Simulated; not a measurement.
# La2O3 (P-3m1): Ge_O, q = −2, part 2 of 2

Wanted: the geometry of Ge_O at charge −2 in La2O3 (P-3m1), and the states that it brings. We take a cell of 40 host atoms with 1 O taken out and 1 Ge put in.

Plane-wave PAW DFT, PBEsol; relaxation and single points of a defect supercell at fixed charge in a uniform background.

So far: The structure; Relaxation, PBEsol.

## (2) Relaxation, PBEsol (continued)

Level of this step: plane-wave PAW DFT, PBEsol; relaxation of all atoms of a defect supercell at fixed charge in a uniform background.

Relaxation path:

| step | energy less that of the first step (eV) | largest force component (eV/Å) |
| --- | --- | --- |
| 1 | 0.0000 | 5.0094 |
| 2 | -2.6474 | 0.7921 |
| 3 | -3.3527 | 0.5583 |
| 4 | -3.4995 | 0.3251 |
| 5 | -3.5652 | 0.1998 |
| 6 | -3.6414 | 0.3398 |
| 7 | -3.6905 | 0.4306 |
| 8 | -3.7339 | 0.3017 |
| 9 | -3.7878 | 0.1894 |
| 10 | -3.8228 | 0.1407 |
| 11 | -3.8448 | 0.1636 |
| 12 | -3.8534 | 0.1492 |
| 13 | -3.8568 | 0.0424 |
| 14 | -3.8581 | 0.0201 |
| 15 | -3.8586 | 0.0274 |
| 16 | -3.8589 | 0.0163 |
| 17 | -3.8590 | 0.0102 |
| 18 | -3.8590 | 0.0038 |

The atoms that moved most (Å, from the sites as typed, ahead of the random displacement, the mean shift of all atoms taken out):

| atom | dx | dy | dz | length |
| --- | --- | --- | --- | --- |
| Ge18 | 0.352 | -0.203 | -0.414 | 0.580 |
| O40 | 0.328 | -0.188 | -0.388 | 0.542 |
| La7 | -0.156 | -0.414 | 0.187 | 0.480 |
| La37 | 0.280 | 0.342 | 0.184 | 0.479 |
| O28 | -0.251 | 0.144 | 0.233 | 0.371 |
| O20 | -0.311 | -0.145 | -0.128 | 0.366 |
| O30 | -0.029 | 0.341 | -0.129 | 0.366 |
| O29 | -0.109 | 0.063 | 0.235 | 0.267 |

Final coordinates:

```xyz
40
Lattice="7.8117 0.0000 0.0000 -3.9059 6.7651 0.0000 0.0000 0.0000 12.0827" Properties=species:S:1:pos:R:3 pbc="T T T"
La    2.0208    1.1423    4.5051
La   -0.0049    2.2784    1.4824
O     1.9473    1.1229    2.0645
O    -0.0363    2.2862    3.8787
O     0.0716   -0.0375    0.0461
La    1.9314    1.0796   10.6734
La   -0.1560    1.8463    7.7098
O     1.9503    1.0517    8.2792
O    -0.0856    2.1622   10.0914
O     0.0051    0.0034    5.9217
La    0.0788    4.4697    4.6412
La   -1.9304    5.6291    1.4949
O     0.0322    4.4955    2.1178
O    -1.8859    5.6046    3.8952
O    -1.9450    3.4366    0.0355
La    0.0638    4.4785   10.6567
La   -2.0322    5.6870    7.5092
Ge    0.3514    4.3121    7.7653
O    -1.9074    5.6174    9.9996
O    -2.2643    3.2432    5.9124
La    5.7942    1.1696    4.5158
La    3.8637    2.2843    1.3925
O     5.8691    1.1262    2.0007
O     3.9321    2.2461    3.6435
O     3.8661   -0.0278    0.0355
La    5.7592    1.1895   10.7792
La    3.7168    2.3690    7.5177
O     5.6075    1.2769    8.4121
O     3.7964    2.3233   10.1781
O     3.8768    0.3463    5.9112
La    3.9322    4.4515    4.5046
La    1.9343    5.6366    1.4828
O     3.9112    4.5240    2.0650
O     1.9111    5.6617    3.8792
O     1.8927    3.4248    0.0616
La    3.9401    4.5609   10.6731
La    2.2328    5.9844    7.7072
O     3.9738    4.5569    8.2795
O     1.9952    5.7659   10.0889
O     2.2805    3.1994    5.6529
```

The largest force component ends at 0.0038 eV/Å, within the tolerance of 0.01 eV/Å. The energy fell by 3.86 eV, counted from the randomly displaced start.

Neighbours of Ge18 at the end:

| atom | distance (Å) |
| --- | --- |
| La37 | 2.518 |
| La7 | 2.518 |
| La17 | 2.764 |
| La16 | 2.910 |
| O40 | 3.070 |
| La11 | 3.140 |
| O39 | 3.196 |
| O9 | 3.197 |

## (3) Single point

This run also reports how far each state near the gap is spread.

File qm2.point/input.yaml:

```yaml
crystal:
  checkpoint: "../qm2.relax.run"
  host: checkpoint
total_charge: -2
basis:
  ecutwfc: 420
  xc_grid: 2
hamiltonian:
  xc: pbesol
kpoints:
  mp_grid: { grid: [1, 1, 1], shift: [0.25, 0.25, 0.25] }
scf:
  occupations: { method: fermi_dirac, width: 0.01 }
  max_iter: 80
output:
  forces: true
  eigenvalues: true
  charged_corrections:
    epsilon: [4.91, 4.91, 4.84]
    static_epsilon: [26.37, 26.37, 27.12]
    defect_position: [0.333333, 0.666667, 0.677055]
  eigenstates: { localisation: true }
  populations: true
checkpoint:
  read: "../qm2.relax.run"
  write: "../qm2.point.run"
  compress: false
  write_wavefunctions: false
  write_every: 100000
```

Launch:

```console
> dft run input.yaml --threads 2 --pin off --max-ram 3768MiB --backend cpu --events-out ev --progress --plain --runs-dir out
```

Numbers of over 12 decimals in the logs are rounded to 6 here.

Output:

```text
[...]
crystal.checkpoint: the structure is that of <dir>, a `relax` run, at its step 18: its result, under pbesol at a charge of -2 e; 40 atoms read, 0 with a starting moment; crystal.structure_sha256 for this input is
La: projections on atomic orbitals take those of the free atom [Kr 4d10] 4f0 5s2 5p6 5d1 6s2, of charge +0.00 (hamiltonian.pseudopotentials.projection_atoms); the dataset's partial waves leave at most 1.9e-5 of an orbital's norm unspanned inside its sphere
[...]
Crystal: 40 atoms, lattice volume = 638.538 Å³
Basis set: ecut = 420 eV, 12383 PW (Γ), exchange–correlation on 108×108×162 points (8 copies of the dense FFT grid, shifted against one another)
Bands: 205, of which v1, the nominal top of the filled ones, is band 165 counted from 1 (164 counted from 0)
Symmetry: 1 space group operations
[...]
k-points: 1
[...]
iter 1 solved again at ethr=1.50e-11 eV; its pass at ethr=3.10e-3 eV (dr2=4.96e-8 eV) is discarded
[...]
SCF iter   3: F=-115778.562231 eV  HF=-115778.562231 eV  |F-HF|=1.51e-9  |Δ(HF+E_count)|=  1.02e-10  Δρ=9.64e-7  dr2=3.08e-9  ethr=4.12e-12  ⟨swp⟩=2.0  Hψ=486  notcnv=0
SCF 1 converged in 3 iterations: F = -115778.562231 eV  dr2 = 3.08e-9
[...]
SCF converged after 3 iterations
Free energy (F): -115778.562231 eV
[...]
Internal energy: -115778.562231 eV  (E = F + TS)
E sigma→0 (E₀):  -115778.562231 eV
Fermi energy:    13.029738 eV
[...]
--- Forces (eV/Å), atoms counted from 1 ---
  atom   1  La     0.00025102    -0.00114688    -0.00149069
  atom   2  La    -0.00063228     0.00167367     0.00125918
  [... 4 atoms left out ...]
  atom   7  La     0.00082475    -0.00288922    -0.00208655
  [... 1 atom left out ...]
  atom   9  O     -0.00050121    -0.00040707     0.00153921
  [... 6 atoms left out ...]
  atom  16  La     0.00099695    -0.00036869     0.00274138
  atom  17  La    -0.00107223     0.00045439    -0.00096066
  atom  18  Ge     0.00080648     0.00190277    -0.00080390
  atom  19  O     -0.00182046     0.00116864     0.00020578
  atom  20  O      0.00037659    -0.00002738     0.00184783
  [... 9 atoms left out ...]
  atom  30  O      0.00047342    -0.00017061     0.00200344
  [... 6 atoms left out ...]
  atom  37  La     0.00125188    -0.00067516    -0.00160729
  [... 1 atom left out ...]
  atom  39  O     -0.00028953     0.00134941     0.00098614
  [... 1 atom left out ...]
  max |Σ_I F_I| component: 6.85e-6 eV/Å
[...]
F Makov-Payne    = n/a  (the rows are of the electrons' constant alone; dft place-levels tells what screens the charge)
[...]
--- Band table (eV) ---
[...]
--- Löwdin populations: 40 sites ---
  site symbol       q [e]
     0     La     10.2847
     1     La     10.2753
  [... 4 atoms left out ...]
     6     La     10.6274
  [... 1 atom left out ...]
     8      O      6.4515
  [... 6 atoms left out ...]
    15     La     10.3683
    16     La     10.3963
    17     Ge     14.1947
    18      O      6.4671
    19      O      6.6145
  [... 9 atoms left out ...]
    29      O      6.6144
  [... 6 atoms left out ...]
    36     La     10.6281
  [... 1 atom left out ...]
    38      O      6.4513
  [... 1 atom left out ...]
  spilling = 0.002168 (of n_electrons = 330.000000)
```

Elapsed: 17 s, on 2 threads of Arm Neoverse V2, shared host; peak memory 0.99 GiB; 33 s of CPU time.

Reading the cycles: dr2 is the Hartree energy of the density residual (eV), the measure of convergence; HF is the Harris–Foulkes estimate of the energy, which meets the free energy F at convergence.

States next to the filling edge at the first k-point, on the run's own zero (eigenstates.tsv). The participation number counts the atoms that a state is spread over, of 40; bands count from 0.

| spin | band | energy (eV) | occupation | participation | largest share on | share |
| --- | --- | --- | --- | --- | --- | --- |
| both | 159 | 9.933 | 2.00 | 17.0 | O13 | 0.10 |
| both | 160 | 9.951 | 2.00 | 18.3 | O20 | 0.12 |
| both | 161 | 9.976 | 2.00 | 15.8 | O40 | 0.15 |
| both | 162 | 11.888 | 2.00 | 5.8 | Ge18 | 0.35 |
| both | 163 | 12.048 | 2.00 | 4.4 | Ge18 | 0.45 |
| both | 164 | 12.300 | 2.00 | 4.5 | Ge18 | 0.44 |
| both | 165 | 13.760 | 0.00 | 17.2 | La37 | 0.12 |
| both | 166 | 14.035 | 0.00 | 19.2 | La7 | 0.13 |
| both | 167 | 14.142 | 0.00 | 30.0 | La7 | 0.06 |
| both | 168 | 14.287 | 0.00 | 24.3 | La22 | 0.10 |
| both | 169 | 14.318 | 0.00 | 29.8 | La2 | 0.06 |

Under PBEsol at one point at (¼, ¼, ¼), the highest filled state is spread over 5 of 40 atoms, and the lowest empty one, 1.46 eV above it, is spread over 17 of 40 atoms.

Löwdin populations of the atoms near the centre, and their excess over far atoms of the same element, which can also hold differences between inequivalent host sites (the log counts sites from 0):

| atom | distance from the centre (Å) | electrons | excess |
| --- | --- | --- | --- |
| Ge18 | 0.58 | 14.195 | - |
| La17 | 2.44 | 10.396 | 0.117 |
| La16 | 2.48 | 10.368 | 0.089 |
| La7 | 2.71 | 10.627 | 0.348 |
| La37 | 2.72 | 10.628 | 0.349 |
| O19 | 2.86 | 6.467 | -0.035 |
| O9 | 3.03 | 6.452 | -0.050 |
| O39 | 3.03 | 6.451 | -0.051 |

## (4) What came out

| Item | Value |
| --- | --- |
| charge | −2 |
| total moment | none, the run has no spin polarisation |
| energy gained in the first finished relaxation of this state as set up | 3.86 eV, from the randomly displaced start |
| largest displacement from the ideal sites | 0.58 Å |
| neighbours of Ge18 | La 2.52, La 2.52, La 2.76, La 2.91, O 3.07, La 3.14, O 3.20, O 3.20 Å |
| move of Ge18 off its site | 0.58 Å |
| highest filled state at the first k-point | spread over 5 of 40 atoms |
| lowest empty state at the first k-point | 1.46 eV above it, spread over 17 of 40 atoms |

At charge −2 the cell relaxes by 3.86 eV from its start (a figure that depends in part on that start) in its first finished relaxation; after the last one (PBEsol) atoms stand up to 0.58 Å from the ideal sites; at the first k-point the highest filled state is spread over 5 of 40 atoms and the lowest empty one lies 1.46 eV above it. The energy fell by 3.859 eV from the randomly displaced start; against the sites as typed, Ge18 ends farthest off, by 0.58 Å, once the mean shift is taken out. Keep in mind: one k-point off the zone centre stands for the whole zone; the images are only 7.8 Å apart; PBEsol makes the gap too small and tends to spread out bound carriers; spin–orbit coupling, which can matter with heavy atoms, is left out.

[Logs are printed without paths, hosts, clocks, repeated set-up lines and the standing remarks that a program may print on its own settings, such as how far it seeks lower states.]

[Hosts, paths, dates, database ids (printed as entryN), source tags and the programs' standing remarks are cut or masked in the printed files.]

[A defect's name tells the site on which it was built; relaxed atoms can leave that site.]

[For some hosts the program warned that the k-mesh of the response run may be too coarse for force constants and the static dielectric constant; such warnings are not shown here.]
